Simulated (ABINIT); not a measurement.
# PbI2 (P-3m1): a self-consistent loop beyond G0W0, cycle by cycle

Wanted: G0W0 and self-consistent gaps of PbI2 (P-3m1), with the cost of the cycles.

Calculated with ABINIT 10.8.3; PBE and many-body steps on it, plane waves.

This is a report of a sequence of runs, with most program output left out.

### 1. Set-up

It takes space group P-3m1 (No. 164, trigonal). The conventional cell has a = 4.555 Å, b = 4.555 Å, c = 6.977 Å, α = 90.00°, β = 90.00°, γ = 120.00°. Nearest to Pb lie 6 I at 3.21 Å. I has 3 Pb at 3.21 Å nearest. Farther neighbours and most contacts between anions are not listed.

The cell and positions come from the Crystallography Open Database and are kept as given unless a step says otherwise. Spin-orbit coupling is left out unless a step names it.

### 2. Empty states on the mesh, 3×3×2 mesh, 166 bands

This step: ABINIT 10.8.3; DFT, PBE, plane waves, norm-conserving pseudopotentials.

The sums over transitions need many empty states on a uniform mesh; this step solves for them.

The input, run.abi:

```
acell 3*1.0 Angstrom
rprim 
  4.554999999978 0.000000000005 0.000000000000
  -2.277499999993 3.944745714217 0.000000000000
  0.000000000000 0.000000000000 6.977000000000
ntypat 2
znucl 82 53
natom 3
typat 1 2 2
xred 
  0.000000000000 0.000000000000 0.000000000000
  0.333333333333 0.666666666667 0.265000000000
  0.666666666667 0.333333333333 0.735000000000
pp_dirpath "pseudos"
pseudos "Pb.upf, I.upf"
ecut 34
ngkpt 3 3 2
nshiftk 1
shiftk 0 0 0
kptopt 1
chksymbreak 0
iscf -2
irdden 1
istwfk *1
nband 166
nbdbuf 14
tolwfr 1e-09
nstep 60
prtvol 0
indata_prefix "in"
outdata_prefix "out"
tmpdata_prefix "tmp"
```

On the command line:

```
$ OMP_NUM_THREADS=1 mpirun -n 6 abinit run.abi > log
```

Run time: 70 s. Hardware: 6 MPI ranks of Intel Xeon at 2.60GHz (Ice Lake), shared host; peak memory 0.71 GiB; 7 min of CPU time.

This step gave:

```yaml
gap: 2.234 eV
k_of_the_valence_top: 0, 0, 0.5
k_of_the_conduction_bottom: 0, 0, 0.5
least_direct_gap: 2.234 eV
k_points_computed: 6
lowest_point_of_the_top_converged_band_above_the_valence_top: 46.76 eV
```

On this mesh the gap is 2.234 eV.

The density comes from a self-consistent run that is not shown.

### 3. Screening, 3×3×2 mesh, 152 bands, screening to 106.1 eV

The RPA dielectric matrix is built and inverted for each q.

This step: RPA screening on PBE, plane waves, norm-conserving pseudopotentials.

Changes to run.abi since step 2:

```diff
@@ -21,10 +21,11 @@
 chksymbreak 0
-iscf -2
-irdden 1
 istwfk *1
-nband 166
-nbdbuf 14
-tolwfr 1e-09
-nstep 60
-prtvol 0
+occopt 1
+irdwfk 1
+optdriver 3
+nband 152
+ecuteps 3.9
+inclvkb 2
+awtr 1
+symchi 1
 indata_prefix "in"
```

On the command line:

```
$ OMP_NUM_THREADS=1 mpirun -n 8 abinit run.abi > log
```

The job ended after 43 s (8 MPI ranks; peak memory 2.2 GiB).

Numbers from this step:

```yaml
eps_infinity_with_local_fields_on_this_mesh_along_the_program_s_q_direction: 6.087
the_same_without_local_fields: 7.550
plasma_frequency: 28.14 eV
plane_waves_in_the_screening_matrix: 299
```

Local fields lower ε∞ by 19 %. On a Γ-centred mesh this coarse the value itself is usually too large, while a short band sum pulls it down.

### 4. G0W0

The self-energy is evaluated for the states that the input lists, and the levels follow from it, in one-shot runs by the linearised quasiparticle equation.

This step: G0W0 on PBE, plane waves, norm-conserving pseudopotentials.

Changes to run.abi since step 3:

```diff
@@ -24,8 +24,17 @@
 irdwfk 1
-optdriver 3
+optdriver 4
 nband 152
+gwcalctyp 0
+ecutsigx 34
+symsigma 1
+nkptgw 2
+kptgw 
+  0.0000000000 0.0000000000 0.5000000000
+  0.0000000000 0.0000000000 0.0000000000
+bdgw 
+  34 39
+  34 39
 ecuteps 3.9
-inclvkb 2
-awtr 1
-symchi 1
+irdscr 1
+ppmodel 1
 indata_prefix "in"
```

Wall time 10 s (8 MPI ranks); peak memory 1.9 GiB; 81 s of CPU time.

Numbers from this step:

| Property | Result |
| --- | --- |
| G0W0 gap on the points computed | 3.007 eV |
| starting gap on the mesh | 2.234 eV |
| k of the valence top | 0, 0, 0.5 |
| k of the conduction bottom | 0, 0, 0.5 |
| Z at the valence top | 0.805 |
| Z at the conduction bottom | 0.826 |
| least direct G0W0 gap on the computed points | 3.007 eV |

The gap on the mesh goes from 2.23 eV to 3.01 eV, a correction of +0.77 eV.

### 5. evGW0, cycle 1

This step: evGW0 on PBE, plane waves, norm-conserving pseudopotentials.

Changes to run.abi since step 4:

```diff
@@ -26,12 +26,20 @@
 nband 152
-gwcalctyp 0
+gwcalctyp 10
 ecutsigx 34
 symsigma 1
-nkptgw 2
+nkptgw 6
 kptgw 
+  0.0000000000 0.0000000000 0.0000000000
+  0.3333333333 0.0000000000 0.0000000000
+  0.3333333333 0.3333333333 0.0000000000
   0.0000000000 0.0000000000 0.5000000000
-  0.0000000000 0.0000000000 0.0000000000
+  0.3333333333 0.0000000000 0.5000000000
+  0.3333333333 0.3333333333 0.5000000000
 bdgw 
-  34 39
-  34 39
+  30 40
+  30 40
+  30 40
+  30 40
+  30 40
+  30 40
 ecuteps 3.9
```

Elapsed: 55 s, on 8 MPI ranks; peak memory 3 GiB.

Numbers from this step:

* quasiparticle gap on the mesh: 3.18 eV
* gap of the density functional on the mesh: 2.234 eV
* k of the valence top: 0, 0, 0.5
* k of the conduction bottom: 0, 0, 0.5
* Z at the valence top: 0.805
* Z at the conduction bottom: 0.826
* least direct quasiparticle gap on the computed points: 3.18 eV

Against G0W0 in ABINIT (3×3×2 mesh, 152 bands, screening to 106.1 eV, Godby-Needs plasmon pole), the gap moves by +0.173 eV. This first cycle still uses the starting levels; it takes the full correction, at all points of the mesh, and its linearised value is 3.007 eV.

### 6. evGW0, cycle 2

The corrected levels of the last cycle go back in.

Changes to run.abi since step 5:

```diff
@@ -47,2 +47,3 @@
 ppmodel 1
+irdqps 1
 indata_prefix "in"
```

Wall time 56 s (8 MPI ranks); peak memory 3 GiB; 7.5 min of CPU time.

This step gave:

```yaml
quasiparticle_gap_on_the_mesh: 3.109 eV
gap_of_the_density_functional_on_the_mesh: 2.234 eV
k_of_the_valence_top: 0, 0, 0.5
k_of_the_conduction_bottom: 0, 0, 0.5
least_direct_quasiparticle_gap_on_the_computed_points: 3.109 eV
```

Against the cycle before, the gap moves by −0.071 eV.

### 7. evGW0, cycle 3

run.abi is that of step 6.

It took 56 s on 8 MPI ranks; peak memory 3 GiB.

Numbers from this step:

| Property | Result |
| --- | --- |
| quasiparticle gap on the mesh | 3.115 eV |
| gap of the density functional on the mesh | 2.234 eV |
| k of the valence top | 0, 0, 0.5 |
| k of the conduction bottom | 0, 0, 0.5 |
| least direct quasiparticle gap on the computed points | 3.115 eV |

Against the cycle before, the gap moves by +0.006 eV.

### 8. Screening, 3×3×2 mesh, 152 bands, screening to 106.1 eV

This step: RPA screening on PBE, plane waves, norm-conserving pseudopotentials.

The input, run.abi:

```
acell 3*1.0 Angstrom
rprim 
  4.554999999978 0.000000000005 0.000000000000
  -2.277499999993 3.944745714217 0.000000000000
  0.000000000000 0.000000000000 6.977000000000
ntypat 2
znucl 82 53
natom 3
typat 1 2 2
xred 
  0.000000000000 0.000000000000 0.000000000000
  0.333333333333 0.666666666667 0.265000000000
  0.666666666667 0.333333333333 0.735000000000
pp_dirpath "pseudos"
pseudos "Pb.upf, I.upf"
ecut 34
ngkpt 3 3 2
nshiftk 1
shiftk 0 0 0
kptopt 1
chksymbreak 0
istwfk *1
occopt 1
irdwfk 1
optdriver 3
nband 152
ecuteps 3.9
inclvkb 2
awtr 1
symchi 1
gwcalctyp 10
mbpt_sciss 1.100 eV
nqptdm 1
qptdm 
  0 0 0
indata_prefix "in"
outdata_prefix "out"
tmpdata_prefix "tmp"
```

Elapsed: 24 s, on 8 MPI ranks; peak memory 2.3 GiB.

Numbers from this step:

```
ε∞ with local fields, on this mesh, along the program's q direction : 5.170
the same without local fields                                       : 6.279
plasma frequency                                                    : 28.14 eV
plane waves in the screening matrix                                 : 299
```

This screening uses the functional's bands under a rigid shift, the mean opening of the cycle before.

### 9. Screening, 3×3×2 mesh, 152 bands, screening to 106.1 eV

This step: RPA screening on PBE from quasiparticle energies, plane waves, norm-conserving pseudopotentials.

Changes to run.abi since step 8:

```diff
@@ -30,7 +30,11 @@
 symchi 1
+irdqps 1
 gwcalctyp 10
-mbpt_sciss 1.100 eV
-nqptdm 1
+nqptdm 5
 qptdm 
-  0 0 0
+  0.3333333333 0.0000000000 0.0000000000
+  0.3333333333 0.3333333333 0.0000000000
+  0.0000000000 0.0000000000 0.5000000000
+  0.3333333333 0.0000000000 0.5000000000
+  0.3333333333 0.3333333333 0.5000000000
 indata_prefix "in"
```

The input, mrgscr.stdin:

```
2
merged
q0_SCR
out_SCR
1
```

On the command line:

```
$ OMP_NUM_THREADS=1 mpirun -n 8 abinit run.abi > log; mrgscr < mrgscr.stdin
```

Elapsed: 20 s, on 8 MPI ranks; peak memory 2 GiB.

This step gave:

```
plasma frequency                    : 28.14 eV
plane waves in the screening matrix : 299
```

This screening reads the quasiparticle levels of the cycle before.

### 10. evGW, cycle 1

This step: evGW on PBE, plane waves, norm-conserving pseudopotentials.

Changes to run.abi since step 9:

```diff
@@ -24,12 +24,10 @@
 irdwfk 1
-optdriver 3
+optdriver 4
 nband 152
-ecuteps 3.9
-inclvkb 2
-awtr 1
-symchi 1
-irdqps 1
 gwcalctyp 10
-nqptdm 5
-qptdm 
+ecutsigx 34
+symsigma 1
+nkptgw 6
+kptgw 
+  0.0000000000 0.0000000000 0.0000000000
   0.3333333333 0.0000000000 0.0000000000
@@ -39,2 +37,13 @@
   0.3333333333 0.3333333333 0.5000000000
+bdgw 
+  30 40
+  30 40
+  30 40
+  30 40
+  30 40
+  30 40
+ecuteps 3.9
+irdscr 1
+ppmodel 1
+irdqps 1
 indata_prefix "in"
```

On the command line:

```
$ OMP_NUM_THREADS=1 mpirun -n 8 abinit run.abi > log
```

Elapsed: 58 s, on 8 MPI ranks; peak memory 3 GiB; 7.7 min of CPU time.

Numbers from this step:

```
quasiparticle gap on the mesh                         : 3.322 eV
gap of the density functional on the mesh             : 2.234 eV
k of the valence top                                  : 0, 0, 0.5
k of the conduction bottom                            : 0, 0, 0.5
least direct quasiparticle gap on the computed points : 3.322 eV
```

Against G0W0 in ABINIT (3×3×2 mesh, 152 bands, screening to 106.1 eV, Godby-Needs plasmon pole), the gap moves by +0.315 eV.

### 11. Screening, 3×3×2 mesh, 152 bands, screening to 106.1 eV

This step: RPA screening on PBE, plane waves, norm-conserving pseudopotentials.

The input, run.abi:

```
acell 3*1.0 Angstrom
rprim 
  4.554999999978 0.000000000005 0.000000000000
  -2.277499999993 3.944745714217 0.000000000000
  0.000000000000 0.000000000000 6.977000000000
ntypat 2
znucl 82 53
natom 3
typat 1 2 2
xred 
  0.000000000000 0.000000000000 0.000000000000
  0.333333333333 0.666666666667 0.265000000000
  0.666666666667 0.333333333333 0.735000000000
pp_dirpath "pseudos"
pseudos "Pb.upf, I.upf"
ecut 34
ngkpt 3 3 2
nshiftk 1
shiftk 0 0 0
kptopt 1
chksymbreak 0
istwfk *1
occopt 1
irdwfk 1
optdriver 3
nband 152
ecuteps 3.9
inclvkb 2
awtr 1
symchi 1
gwcalctyp 10
mbpt_sciss 1.318 eV
nqptdm 1
qptdm 
  0 0 0
indata_prefix "in"
outdata_prefix "out"
tmpdata_prefix "tmp"
```

Wall time 24 s (8 MPI ranks); peak memory 2.3 GiB; 3.2 min of CPU time.

This step gave:

```
ε∞ with local fields, on this mesh, along the program's q direction : 5.031
the same without local fields                                       : 6.089
plasma frequency                                                    : 28.14 eV
plane waves in the screening matrix                                 : 299
```

This screening uses the functional's bands under a rigid shift, the mean opening of the cycle before.

### 12. Screening, 3×3×2 mesh, 152 bands, screening to 106.1 eV

This step: RPA screening on PBE from quasiparticle energies, plane waves, norm-conserving pseudopotentials.

Changes to run.abi since step 11:

```diff
@@ -30,7 +30,11 @@
 symchi 1
+irdqps 1
 gwcalctyp 10
-mbpt_sciss 1.318 eV
-nqptdm 1
+nqptdm 5
 qptdm 
-  0 0 0
+  0.3333333333 0.0000000000 0.0000000000
+  0.3333333333 0.3333333333 0.0000000000
+  0.0000000000 0.0000000000 0.5000000000
+  0.3333333333 0.0000000000 0.5000000000
+  0.3333333333 0.3333333333 0.5000000000
 indata_prefix "in"
```

mrgscr.stdin is that of step 9.

On the command line:

```
$ OMP_NUM_THREADS=1 mpirun -n 8 abinit run.abi > log; mrgscr < mrgscr.stdin
```

The job ended after 19 s (8 MPI ranks; peak memory 2 GiB).

Numbers from this step:

- plasma frequency: 28.14 eV
- plane waves in the screening matrix: 299

This screening reads the quasiparticle levels of the cycle before.

### 13. evGW, cycle 2

This step: evGW on PBE, plane waves, norm-conserving pseudopotentials.

Changes to run.abi since step 12:

```diff
@@ -24,12 +24,10 @@
 irdwfk 1
-optdriver 3
+optdriver 4
 nband 152
-ecuteps 3.9
-inclvkb 2
-awtr 1
-symchi 1
-irdqps 1
 gwcalctyp 10
-nqptdm 5
-qptdm 
+ecutsigx 34
+symsigma 1
+nkptgw 6
+kptgw 
+  0.0000000000 0.0000000000 0.0000000000
   0.3333333333 0.0000000000 0.0000000000
@@ -39,2 +37,13 @@
   0.3333333333 0.3333333333 0.5000000000
+bdgw 
+  30 40
+  30 40
+  30 40
+  30 40
+  30 40
+  30 40
+ecuteps 3.9
+irdscr 1
+ppmodel 1
+irdqps 1
 indata_prefix "in"
```

On the command line:

```
$ OMP_NUM_THREADS=1 mpirun -n 8 abinit run.abi > log
```

Wall time 56 s (8 MPI ranks); peak memory 3 GiB.

Numbers from this step:

* quasiparticle gap on the mesh: 3.342 eV
* gap of the density functional on the mesh: 2.234 eV
* k of the valence top: 0, 0, 0.5
* k of the conduction bottom: 0, 0, 0.5
* least direct quasiparticle gap on the computed points: 3.342 eV

Against the cycle before, the gap moves by +0.020 eV.

### 14. Screening, 3×3×2 mesh, 152 bands, screening to 106.1 eV

This step: RPA screening on PBE, plane waves, norm-conserving pseudopotentials.

The input, run.abi:

```
acell 3*1.0 Angstrom
rprim 
  4.554999999978 0.000000000005 0.000000000000
  -2.277499999993 3.944745714217 0.000000000000
  0.000000000000 0.000000000000 6.977000000000
ntypat 2
znucl 82 53
natom 3
typat 1 2 2
xred 
  0.000000000000 0.000000000000 0.000000000000
  0.333333333333 0.666666666667 0.265000000000
  0.666666666667 0.333333333333 0.735000000000
pp_dirpath "pseudos"
pseudos "Pb.upf, I.upf"
ecut 34
ngkpt 3 3 2
nshiftk 1
shiftk 0 0 0
kptopt 1
chksymbreak 0
istwfk *1
occopt 1
irdwfk 1
optdriver 3
nband 152
ecuteps 3.9
inclvkb 2
awtr 1
symchi 1
gwcalctyp 10
mbpt_sciss 1.336 eV
nqptdm 1
qptdm 
  0 0 0
indata_prefix "in"
outdata_prefix "out"
tmpdata_prefix "tmp"
```

Wall time 26 s (8 MPI ranks); peak memory 2.3 GiB.

Numbers from this step:

```
ε∞ with local fields, on this mesh, along the program's q direction : 5.020
the same without local fields                                       : 6.074
plasma frequency                                                    : 28.14 eV
plane waves in the screening matrix                                 : 299
```

This screening uses the functional's bands under a rigid shift, the mean opening of the cycle before.

### 15. Screening, 3×3×2 mesh, 152 bands, screening to 106.1 eV

This step: RPA screening on PBE from quasiparticle energies, plane waves, norm-conserving pseudopotentials.

Changes to run.abi since step 14:

```diff
@@ -30,7 +30,11 @@
 symchi 1
+irdqps 1
 gwcalctyp 10
-mbpt_sciss 1.336 eV
-nqptdm 1
+nqptdm 5
 qptdm 
-  0 0 0
+  0.3333333333 0.0000000000 0.0000000000
+  0.3333333333 0.3333333333 0.0000000000
+  0.0000000000 0.0000000000 0.5000000000
+  0.3333333333 0.0000000000 0.5000000000
+  0.3333333333 0.3333333333 0.5000000000
 indata_prefix "in"
```

mrgscr.stdin is that of step 12.

On the command line:

```
$ OMP_NUM_THREADS=1 mpirun -n 8 abinit run.abi > log; mrgscr < mrgscr.stdin
```

It took 19 s on 8 MPI ranks; peak memory 2 GiB.

Numbers from this step:

* plasma frequency: 28.14 eV
* plane waves in the screening matrix: 299

This screening reads the quasiparticle levels of the cycle before.

### 16. evGW, cycle 3

This step: evGW on PBE, plane waves, norm-conserving pseudopotentials.

Changes to run.abi since step 15:

```diff
@@ -24,12 +24,10 @@
 irdwfk 1
-optdriver 3
+optdriver 4
 nband 152
-ecuteps 3.9
-inclvkb 2
-awtr 1
-symchi 1
-irdqps 1
 gwcalctyp 10
-nqptdm 5
-qptdm 
+ecutsigx 34
+symsigma 1
+nkptgw 6
+kptgw 
+  0.0000000000 0.0000000000 0.0000000000
   0.3333333333 0.0000000000 0.0000000000
@@ -39,2 +37,13 @@
   0.3333333333 0.3333333333 0.5000000000
+bdgw 
+  30 40
+  30 40
+  30 40
+  30 40
+  30 40
+  30 40
+ecuteps 3.9
+irdscr 1
+ppmodel 1
+irdqps 1
 indata_prefix "in"
```

On the command line:

```
$ OMP_NUM_THREADS=1 mpirun -n 8 abinit run.abi > log
```

Wall time 55 s (8 MPI ranks); peak memory 3 GiB.

This step gave:

```yaml
quasiparticle_gap_on_the_mesh: 3.342 eV
gap_of_the_density_functional_on_the_mesh: 2.234 eV
k_of_the_valence_top: 0, 0, 0.5
k_of_the_conduction_bottom: 0, 0, 0.5
least_direct_quasiparticle_gap_on_the_computed_points: 3.342 eV
```

Against the cycle before, the gap moves by +0.000 eV.

### 17. The runs together

Times are wall times on 8 MPI ranks of Intel Xeon at 2.60GHz (Ice Lake), shared host, good to a factor of about two. A run's time includes the screening step that it read.

```tsv
run	mesh	bands	screening cutoff (eV)	DFT gap (eV)	gap on the mesh (eV)	direct (eV)	ε∞ used	time
G0W0	3×3×2	152	106.1	2.234	3.007	3.007	6.09	53 s
evGW0, cycle 1	3×3×2	152	106.1	2.234	3.180	3.180	6.09	97 s
evGW0, cycle 2	3×3×2	152	106.1	2.234	3.109	3.109	6.09	99 s
evGW0, cycle 3	3×3×2	152	106.1	2.234	3.115	3.115	6.09	98 s
evGW, cycle 1	3×3×2	152	106.1	2.234	3.322	3.322	5.17	1.7 min
evGW, cycle 2	3×3×2	152	106.1	2.234	3.342	3.342	5.03	99 s
evGW, cycle 3	3×3×2	152	106.1	2.234	3.342	3.342	5.02	1.7 min
```

### 18. Results

```yaml
g0w0: 3.007 eV
evgw0_cycle_1: 3.180 eV
evgw0_cycle_2: 3.109 eV
evgw0_cycle_3: 3.115 eV
evgw_cycle_1: 3.322 eV
evgw_cycle_2: 3.342 eV
evgw_cycle_3: 3.342 eV
known_limits: not at the basis limit; no spin-orbit coupling; coarse k mesh
```

**Reading.** Only the bands that the input lists are updated; the others, empty or deep, keep the functional's energies or take a rigid shift. The evGW loop starts from the last levels of evGW0, so its cycles and time come on top of those. evGW0 ends at 3.12 eV, +0.11 eV from G0W0, after 3 cycles that took 2.8 min beside the first screening; the last moved the gap by 0.006 eV. evGW ends at 3.34 eV, +0.33 eV from G0W0, after 3 cycles that took 5 min beside the first screening; the last moved the gap by 0.000 eV. The first cycle of evGW0 takes the full correction, without the factor Z, so it overshoots the one-shot value. Bands and cutoff are finite, so the gap is not at the basis limit. The miss can reach some tenths of an eV and take either sign; the mesh is an error of its own. The 3×3×2 mesh is coarse for this cell, which bears on the long-range parts of exchange and screening. Where an edge is built on 6p states of lead, bismuth or thallium, scalar-relativistic gaps usually stand too wide, by a few tenths to over one eV. In the updated screening the q = 0 part is built from Kohn-Sham bands under a rigid shift, the other q from the quasiparticle levels. The many-body steps are scalar-relativistic: spin-orbit coupling is not in them.

[Paths, hosts, dates, memory and timing lines, banners, echoed tables and standing remarks are left out of the program output.]

[Logs are printed without paths, hosts, clocks, repeated set-up lines and the standing remarks that a program may print on its own settings, such as how far it seeks lower states.]

[Runs of the session that timed out or met a known fault of the program may be left out.]

[Hosts, paths, dates, database ids (printed as entryN), source tags and the programs' standing remarks are cut or masked in the printed files.]

[G0W0 gaps are taken among the corrected bands and points alone; a level outside them can change the order at an edge.]

[Where the unnamed code stands beside ABINIT at settings called matched, ABINIT's density can come from a denser mesh and the files from another edition; pairs whose starting gaps differed by over 0.03 eV were left out, so agreement reads better than it is.]
